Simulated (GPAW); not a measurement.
## Cost against accuracy in the optics of BeSe

How far do the settings move the optical read-outs of BeSe? The cell comes from an older database entry, whose edges can differ from later determinations, mostly by under a per cent.

Calculated with GPAW 26.7.0; DFT, PBE, plane-wave PAW (GPAW data sets), scalar-relativistic, RPA, optical limit.

The database entry behind the starting cell differs from later determinations by our own check (about 1.3 % short), so it need not match the best structure at ambient conditions.

**1. Set-up**

The structure is cubic, space group F-43m (No. 216). Conventional cell: a = 5.070 Å, b = 5.070 Å, c = 5.070 Å, α = 90.00°, β = 90.00°, γ = 90.00°. Nearest to Se lie 4 Be at 2.20 Å. Nearest to Be lie 4 Se at 2.20 Å. Farther neighbours and most contacts between anions are not listed.

Coordinates:

```cif
data_structure
_symmetry_space_group_name_H-M 'P 1'
_symmetry_Int_Tables_number 1
_cell_length_a 3.5850
_cell_length_b 3.5850
_cell_length_c 3.5850
_cell_angle_alpha 60.000
_cell_angle_beta 60.000
_cell_angle_gamma 60.000
_cell_volume 32.58
loop_
_atom_site_label
_atom_site_type_symbol
_atom_site_fract_x
_atom_site_fract_y
_atom_site_fract_z
_atom_site_occupancy
Se1 Se 0.75000 0.75000 0.75000 1
Be2 Be 0.00000 0.00000 0.00000 1
```

**2. Bands for the response**

At the fixed density, many empty bands are solved on the mesh of the response, since the spectrum sums over them.

This step: DFT, PBE, plane-wave PAW (GPAW data sets), scalar-relativistic, bands at fixed density (GPAW 26.7.0).

nscf.py reads:

```python
from ase.dft.bandgap import bandgap
from gpaw import GPAW, FermiDirac

calc = GPAW('gs.gpw').fixed_density(kpts={'size': (12, 12, 12), 'gamma': True}, nbands=36, convergence={'bands': 30},
                                    occupations=FermiDirac(0.001), txt='nscf.txt')
print('gap (eV)', bandgap(calc, output=None)[0])
print('direct gap (eV)', bandgap(calc, direct=True, output=None)[0])
print('top band over the Fermi level (eV)', min(calc.get_eigenvalues(kpt=k)[29] for k in range(len(calc.get_ibz_k_points()))) - calc.get_fermi_level())
calc.write('full.gpw', mode='all')
```

Started as:

```console
$ OMP_NUM_THREADS=1 python nscf.py
```

Numbers of over 12 decimals in the logs are rounded to 6 here.

The log of the run:

```text
Diagonalizing LCAO Hamiltonian
Converting LCAO to pw mode
convergence criteria:
- Maximum integral of absolute [eigenst]ate change: 4e-08 eV^2 / valence electron
maximum number of iterations: 150

SCF iterations
|iter     |      energy | eigst |  dens |
|iter:   1||             | +3.74 |       |
|iter:   2||             | +2.19 |       |
|iter:   3||             | +0.43 |       |
[...]
|iter:  11||             | -6.42 |       |
|iter:  12||             | -7.00 |       |
|iter:  13||             | -7.49c|       |
SCF steps: 13
  __  _  _
 | _ |_)|_||  |
 |__||  | ||/\| - 26.7.0

Versions:
  Python: 3.12.14
  ASE:    3.29.0
  Numpy:  2.5.5
  Scipy:  1.18.1
  Libxc:  7.0.0

Input parameters:
  mode=PW(ecut=500.0),
  convergence={'bands': 30},
  gpts=array([20, 20, 20]),
  kpts=MonkhorstPack(size=(12, 12, 12), gamma=True),
  maxiter=150,
  nbands=36,
  occupations=Occupations(name='fermi-dirac', width=0.001, fixmagmom=False),
  parallel={},
  xc=XC(name='PBE')

--- standard output ---
gap (eV) 2.527012
direct gap (eV) 4.700189
top band over the Fermi level (eV) 39.077479
```

It took 40 s on 1 thread of Arm Neoverse V1, shared host; peak memory 0.18 GiB.

Read-outs, printed or worked out from the files:

```
gap on the k-mesh      : 2.527 eV
direct gap on the mesh : 4.700 eV
```

**3. Dielectric function, RPA**

Local fields let the induced charge screen the field inside the cell, which as a rule lowers ε, most along directions where the density is uneven.

This step: DFT, PBE, plane-wave PAW (GPAW data sets), scalar-relativistic, RPA, optical limit (GPAW 26.7.0).

df.py reads:

```python
from gpaw.response.df import DielectricFunction

df = DielectricFunction('full.gpw', frequencies={'type': 'nonlinear', 'domega0': 0.03, 'omega2': 8},
                        ecut=50,
                        eta=0.15,
                        nbands=30,
                        txt='df.txt')
for direction in ['x']:
    df.get_dielectric_function(xc='RPA', direction=direction, filename=f'df_{direction}.csv')
```

Started as:

```console
$ OMP_NUM_THREADS=1 python df.py
```

The log of the run:

```text
Using integrator: PointIntegrator
NonLinearFrequencyDescriptor(from 0.000 to 60.499 eV, 489 points)
Nonperiodic BCs:  [False False False]
Using integrator: PointIntegrator
NonLinearFrequencyDescriptor(from 0.000 to 60.499 eV, 489 points)
Nonperiodic BCs:  [False False False]

Calculating chi0 body with:
    Ground state adapter containing:
    Number of spins: 1
    Number of kpoints: 1728
    Number of irreducible kpoints: 72
    Number of completely occupied states: 4
    Number of partially occupied states: 4

    Linear response parametrization:
    q_c: [0.0, 0.0, 0.0]
[...]
Calculating chi0 optical extensions with:
    Ground state adapter containing:
    Number of spins: 1
    Number of kpoints: 1728
    Number of irreducible kpoints: 72
    Number of completely occupied states: 4
    Number of partially occupied states: 4

    Linear response parametrization:
    Number of frequency points: 489
    Planewave cutoff: 50.0
    Number of bands: 30
    Number of planewaves: 27
    Broadening (eta): 0.15
Integrating chi0 head and wings.

Symmetries of q_c:
    Direct symmetries (Uq -> q): 24
    Indirect symmetries (TUq -> q): 24
In total 48 allowed symmetries.

72 groups of equivalent kpoints. 95.833333% reduction.

Integral kind: spectral function wings
```

Run time: 4.5 s. Hardware: 1 thread; peak memory 0.19 GiB.

Read-outs, printed or worked out from the files:

```
electronic dielectric constant ε∞, mean over x, y and z (by symmetry where fewer were run) : 5.671
main peak of Im epsilon, first axis                                                        : 6.296 eV
```

Values under the direct gap are tails of Lorentzian lines. The Im ε, E ∥ x by photon energy; read off at these points:

```
photon energy (eV)  Im ε, E ∥ x
              0.00            0
              0.50       0.0150
              1.00       0.0311
              1.50       0.0499
              2.00       0.0733
              2.50        0.105
              3.00        0.151
              3.50        0.228
              4.00        0.379
              4.50        0.862
              5.00         3.59
              5.50         7.92
              6.00         13.8
              6.28         16.7
              6.50         13.4
              7.00         12.9
              7.50         8.23
              8.00         6.44
              8.50         5.11
              9.00         5.29
              9.50         4.52
             10.00         2.32
             10.50         1.66
             11.00         2.59
             11.50         2.19
             12.00         1.68
             12.50         1.30
             13.00         1.50
             13.50         1.17
```

The Im ε, E ∥ x has its highest peak at 6.28 eV. 

**4. Scissors of 0.4 eV**

The gap is opened by hand; the transitions move up and the static response falls.

df.py, as its differences from that of step 3:

```diff
@@ -6,2 +6,3 @@
                         nbands=30,
+                        eshift=0.4,
                         txt='df.txt')
```

Started as:

```console
$ OMP_NUM_THREADS=1 python df.py
```

The log of the run:

```text
Using integrator: PointIntegrator
NonLinearFrequencyDescriptor(from 0.000 to 60.499 eV, 489 points)
Nonperiodic BCs:  [False False False]
Using integrator: PointIntegrator
NonLinearFrequencyDescriptor(from 0.000 to 60.499 eV, 489 points)
Nonperiodic BCs:  [False False False]

Calculating chi0 body with:
    Ground state adapter containing:
    Number of spins: 1
    Number of kpoints: 1728
    Number of irreducible kpoints: 72
    Number of completely occupied states: 4
    Number of partially occupied states: 4

    Linear response parametrization:
    q_c: [0.0, 0.0, 0.0]
[...]
Calculating chi0 optical extensions with:
    Ground state adapter containing:
    Number of spins: 1
    Number of kpoints: 1728
    Number of irreducible kpoints: 72
    Number of completely occupied states: 4
    Number of partially occupied states: 4

    Linear response parametrization:
    Number of frequency points: 489
    Planewave cutoff: 50.0
    Number of bands: 30
    Number of planewaves: 27
    Broadening (eta): 0.15
Integrating chi0 head and wings.

Symmetries of q_c:
    Direct symmetries (Uq -> q): 24
    Indirect symmetries (TUq -> q): 24
In total 48 allowed symmetries.

72 groups of equivalent kpoints. 95.833333% reduction.

Integral kind: spectral function wings
```

Elapsed: 4.5 s, on 1 thread; peak memory 0.19 GiB.

Read-outs, printed or worked out from the files:

| Property | Result |
| --- | --- |
| electronic dielectric constant ε∞, mean over x, y and z (by symmetry where fewer were run) | 5.434 |
| main peak of Im epsilon, first axis | 6.697 eV |

The runs together. Table of Im ε by photon energy; read off at these points:

```
photon energy (eV)  base run  scissors of 0.4 eV
              0.00         0                   0
              0.50    0.0150              0.0125
              1.00    0.0311              0.0259
              1.50    0.0499              0.0411
              2.00    0.0733              0.0596
              2.50     0.105              0.0835
              3.00     0.151               0.117
              3.50     0.228               0.167
              4.00     0.379               0.253
              4.50     0.862               0.433
              5.00      3.59                1.14
              5.50      7.92                4.19
              6.00      13.8                8.95
              6.28      16.7                11.9
              6.50      13.4                15.2
              6.71      11.7                16.7
              7.00      12.9                12.3
              7.50      8.23                13.0
              8.00      6.44                8.24
              8.50      5.11                5.64
              9.00      5.29                5.02
              9.50      4.52                5.37
             10.00      2.32                4.16
             10.50      1.66                2.19
             11.00      2.59                1.76
             11.50      2.19                2.54
             12.00      1.68                2.32
             12.50      1.30                1.56
             13.00      1.50                1.40
             13.50      1.17                1.45
```

ε∞ goes from 5.67 to 5.43 and the main peak goes from 6.30 to 6.70 eV, at about the same cost with the bands' step included (this step alone took 4.5 s, against 4.5 s).

**5. Scissors of 0.8 eV**

A scissors shift moves all empty bands up rigidly, as a cheap stand-in for the quasiparticle correction.

df.py, as its differences from that of step 4:

```diff
@@ -6,3 +6,3 @@
                         nbands=30,
-                        eshift=0.4,
+                        eshift=0.8,
                         txt='df.txt')
```

Started as:

```console
$ OMP_NUM_THREADS=1 python df.py
```

The log of the run:

```text
Using integrator: PointIntegrator
NonLinearFrequencyDescriptor(from 0.000 to 60.499 eV, 489 points)
Nonperiodic BCs:  [False False False]
Using integrator: PointIntegrator
NonLinearFrequencyDescriptor(from 0.000 to 60.499 eV, 489 points)
Nonperiodic BCs:  [False False False]

Calculating chi0 body with:
    Ground state adapter containing:
    Number of spins: 1
    Number of kpoints: 1728
    Number of irreducible kpoints: 72
    Number of completely occupied states: 4
    Number of partially occupied states: 4

    Linear response parametrization:
    q_c: [0.0, 0.0, 0.0]
[...]
Calculating chi0 optical extensions with:
    Ground state adapter containing:
    Number of spins: 1
    Number of kpoints: 1728
    Number of irreducible kpoints: 72
    Number of completely occupied states: 4
    Number of partially occupied states: 4

    Linear response parametrization:
    Number of frequency points: 489
    Planewave cutoff: 50.0
    Number of bands: 30
    Number of planewaves: 27
    Broadening (eta): 0.15
Integrating chi0 head and wings.

Symmetries of q_c:
    Direct symmetries (Uq -> q): 24
    Indirect symmetries (TUq -> q): 24
In total 48 allowed symmetries.

72 groups of equivalent kpoints. 95.833333% reduction.

Integral kind: spectral function wings
```

Wall time 4.5 s (1 thread); peak memory 0.19 GiB.

Numbers from this step:

| Property | Result |
| --- | --- |
| electronic dielectric constant ε∞, mean over x, y and z (by symmetry where fewer were run) | 5.220 |
| main peak of Im epsilon, first axis | 7.094 eV |

The runs together. Im ε against photon energy; read off at these points:

```
photon energy (eV)  base run  scissors of 0.8 eV
              0.00         0                   0
              0.50    0.0150              0.0106
              1.00    0.0311              0.0218
              1.50    0.0499              0.0343
              2.00    0.0733              0.0492
              2.50     0.105              0.0679
              3.00     0.151              0.0927
              3.50     0.228               0.128
              4.00     0.379               0.183
              4.50     0.862               0.280
              5.00      3.59               0.500
              5.50      7.92                1.57
              6.00      13.8                5.10
              6.28      16.7                7.74
              6.50      13.4                9.61
              7.00      12.9                16.2
              7.10      13.0                16.8
              7.50      8.23                11.8
              8.00      6.44                12.6
              8.50      5.11                8.45
              9.00      5.29                5.19
              9.50      4.52                5.20
             10.00      2.32                5.44
             10.50      1.66                3.67
             11.00      2.59                2.03
             11.50      2.19                1.93
             12.00      1.68                2.41
             12.50      1.30                2.26
             13.00      1.50                1.46
             13.50      1.17                1.44
```

ε∞ goes from 5.67 to 5.22 and the main peak goes from 6.30 to 7.09 eV, at about the same cost with the bands' step included (this step alone took 4.5 s, against 4.5 s).

**6. Scissors of 1.2 eV**

df.py, as its differences from that of step 5:

```diff
@@ -6,3 +6,3 @@
                         nbands=30,
-                        eshift=0.8,
+                        eshift=1.2,
                         txt='df.txt')
```

Started as:

```console
$ OMP_NUM_THREADS=1 python df.py
```

The log of the run:

```text
Using integrator: PointIntegrator
NonLinearFrequencyDescriptor(from 0.000 to 60.499 eV, 489 points)
Nonperiodic BCs:  [False False False]
Using integrator: PointIntegrator
NonLinearFrequencyDescriptor(from 0.000 to 60.499 eV, 489 points)
Nonperiodic BCs:  [False False False]

Calculating chi0 body with:
    Ground state adapter containing:
    Number of spins: 1
    Number of kpoints: 1728
    Number of irreducible kpoints: 72
    Number of completely occupied states: 4
    Number of partially occupied states: 4

    Linear response parametrization:
    q_c: [0.0, 0.0, 0.0]
[...]
Calculating chi0 optical extensions with:
    Ground state adapter containing:
    Number of spins: 1
    Number of kpoints: 1728
    Number of irreducible kpoints: 72
    Number of completely occupied states: 4
    Number of partially occupied states: 4

    Linear response parametrization:
    Number of frequency points: 489
    Planewave cutoff: 50.0
    Number of bands: 30
    Number of planewaves: 27
    Broadening (eta): 0.15
Integrating chi0 head and wings.

Symmetries of q_c:
    Direct symmetries (Uq -> q): 24
    Indirect symmetries (TUq -> q): 24
In total 48 allowed symmetries.

72 groups of equivalent kpoints. 95.833333% reduction.

Integral kind: spectral function wings
```

It took 4.5 s on 1 thread; peak memory 0.18 GiB.

This step gave:

| Item | Value |
| --- | --- |
| electronic dielectric constant ε∞, mean over x, y and z (by symmetry where fewer were run) | 5.027 |
| main peak of Im epsilon, first axis | 7.493 eV |

The runs together. Im ε against photon energy; read off at these points:

```
photon energy (eV)  base run  scissors of 1.2 eV
              0.00         0                   0
              0.50    0.0150             0.00903
              1.00    0.0311              0.0185
              1.50    0.0499              0.0290
              2.00    0.0733              0.0413
              2.50     0.105              0.0562
              3.00     0.151              0.0754
              3.50     0.228               0.102
              4.00     0.379               0.140
              4.50     0.862               0.200
              5.00      3.59               0.311
              5.50      7.92               0.585
              6.00      13.8                2.18
              6.28      16.7                4.08
              6.50      13.4                6.55
              7.00      12.9                10.7
              7.50      8.23                16.8
              8.00      6.44                12.0
              8.50      5.11                11.2
              9.00      5.29                8.07
              9.50      4.52                5.22
             10.00      2.32                5.53
             10.50      1.66                5.30
             11.00      2.59                3.08
             11.50      2.19                1.88
             12.00      1.68                2.17
             12.50      1.30                2.22
             13.00      1.50                2.17
             13.50      1.17                1.33
```

ε∞ goes from 5.67 to 5.03 and the main peak goes from 6.30 to 7.49 eV, at about the same cost with the bands' step included (this step alone took 4.5 s, against 4.5 s).

**7. Scissors of 1.6 eV**

df.py, as its differences from that of step 6:

```diff
@@ -6,3 +6,3 @@
                         nbands=30,
-                        eshift=1.2,
+                        eshift=1.6,
                         txt='df.txt')
```

Started as:

```console
$ OMP_NUM_THREADS=1 python df.py
```

The log of the run:

```text
Using integrator: PointIntegrator
NonLinearFrequencyDescriptor(from 0.000 to 60.499 eV, 489 points)
Nonperiodic BCs:  [False False False]
Using integrator: PointIntegrator
NonLinearFrequencyDescriptor(from 0.000 to 60.499 eV, 489 points)
Nonperiodic BCs:  [False False False]

Calculating chi0 body with:
    Ground state adapter containing:
    Number of spins: 1
    Number of kpoints: 1728
    Number of irreducible kpoints: 72
    Number of completely occupied states: 4
    Number of partially occupied states: 4

    Linear response parametrization:
    q_c: [0.0, 0.0, 0.0]
[...]
Calculating chi0 optical extensions with:
    Ground state adapter containing:
    Number of spins: 1
    Number of kpoints: 1728
    Number of irreducible kpoints: 72
    Number of completely occupied states: 4
    Number of partially occupied states: 4

    Linear response parametrization:
    Number of frequency points: 489
    Planewave cutoff: 50.0
    Number of bands: 30
    Number of planewaves: 27
    Broadening (eta): 0.15
Integrating chi0 head and wings.

Symmetries of q_c:
    Direct symmetries (Uq -> q): 24
    Indirect symmetries (TUq -> q): 24
In total 48 allowed symmetries.

72 groups of equivalent kpoints. 95.833333% reduction.

Integral kind: spectral function wings
```

The job ended after 4.5 s (1 thread; peak memory 0.18 GiB).

Read-outs, printed or worked out from the files:

```
electronic dielectric constant ε∞, mean over x, y and z (by symmetry where fewer were run) : 4.851
main peak of Im epsilon, first axis                                                        : 7.894 eV
```

(Part 1 of 2 ends here.)

[Machine, clock and banner lines and Python warnings are left out of the logs.]

[Logs are printed without paths, hosts, clocks, repeated set-up lines and the standing remarks that a program may print on its own settings, such as how far it seeks lower states.]

[Hosts, paths, dates, database ids (printed as entryN), source tags and the programs' standing remarks are cut or masked in the printed files.]
